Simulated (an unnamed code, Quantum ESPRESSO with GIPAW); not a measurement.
# CO2: reducing one 13C shielding tensor by hand

A GIPAW calculation (PBEsol, plane-wave PAW, Quantum ESPRESSO with GIPAW in a patched development version; no macroscopic shape term) gives this shielding tensor, in ppm and Cartesian axes, for one C site of CO2 (atom 9; CO2; site symmetry 2):

```
     97.83     -175.61       -3.30
   -175.61       97.83        3.30
     -3.37        3.37      -77.10
```

The cell is the P4_12_12 form of a database entry, atoms relaxed, static and at 0 K.

Shifts follow from reference lines fitted to measured solids with this functional and these files. 13C: δ = (162.2 − σ), zero at TMS, fitted to 6 measured values, from C, KHCO3, Li2CO3, MgCO3, Na2CO3 and SiC, with a scatter of 0.77 ppm r.m.s., on σ without the shape term. Kinds of site that fitted badly were split off after the misses were seen, so the scatter is that of the points kept.

**Task.** Find the isotropic shielding, the principal values, span and skew, and the reduced anisotropy and asymmetry, and turn them into shifts.

1. The isotropic value is a third of the trace: (97.83 + 97.83 − 77.10) / 3 = 39.5 ppm.

2. Line positions depend to first order on the symmetric part alone, (σ + σᵀ)/2, which here differs from the tensor by rounding at most. Less the isotropic value it is

```
     58.31     -175.61       -3.34
   -175.61       58.31        3.34
     -3.34        3.34     -116.62
```

3. For this traceless matrix D, let p = tr(D²)/6 = 13687 and q = det(D)/2 = 1601262. With φ = arccos(q / p^(3/2)) / 3 = 0.09°, the eigenvalues are 2√p cos(φ + 120°·m): 234.0, -116.7 and -117.3. So σ11 = -77.8, σ22 = -77.2 and σ33 = 273.5 ppm.

4. Span Ω = σ33 − σ11 = 351.3 ppm. Skew κ = 3(σ_iso − σ22)/Ω = 1.00.

5. In the Haeberlen order, zz is the value farthest from σ_iso (273.5), yy the nearest (-77.2). The reduced anisotropy is σ_zz − σ_iso = 234.0 ppm and η = (σ_yy − σ_xx)/(σ_zz − σ_iso) = 0.00.

6. On the shift scale δ = (162.2 − σ): δ_iso = 122.7 ppm, δ11 = 240.0, δ22 = 239.4, δ33 = -111.3 ppm. From the shielding alone, a static powder pattern of a rigid site has its edges at δ11 and δ33 and its peak at δ22. The line's scatter, 0.77 ppm, is the least error to expect on δ_iso.

Wall times in the study that this comes from, which may hold more runs than are used here (PBEsol, CO2, 12 atoms, k-mesh 3×3×2, cutoff 55 Ry), all on 4 MPI ranks of Arm Neoverse V1, shared host:

| program | run | wall time |
| --- | --- | --- |
| Quantum ESPRESSO's pw.x | SCF | 70 s |
| Quantum ESPRESSO's gipaw.x | NMR shieldings | 2.3 min |

Each time is that of one step. Some steps read the files of earlier runs, which need not all be listed here.

[Banner, clock, file and message-heading lines were taken out of the pw.x and gipaw.x logs.]

[Logs are printed without paths, hosts, clocks, repeated set-up lines and the standing remarks that a program may print on its own settings, such as how far it seeks lower states.]

[Hosts, paths, dates, database ids (printed as entryN), source tags and the programs' standing remarks are cut or masked in the printed files.]

[This study's Quantum ESPRESSO runs used a patched development version (8.0dev).]
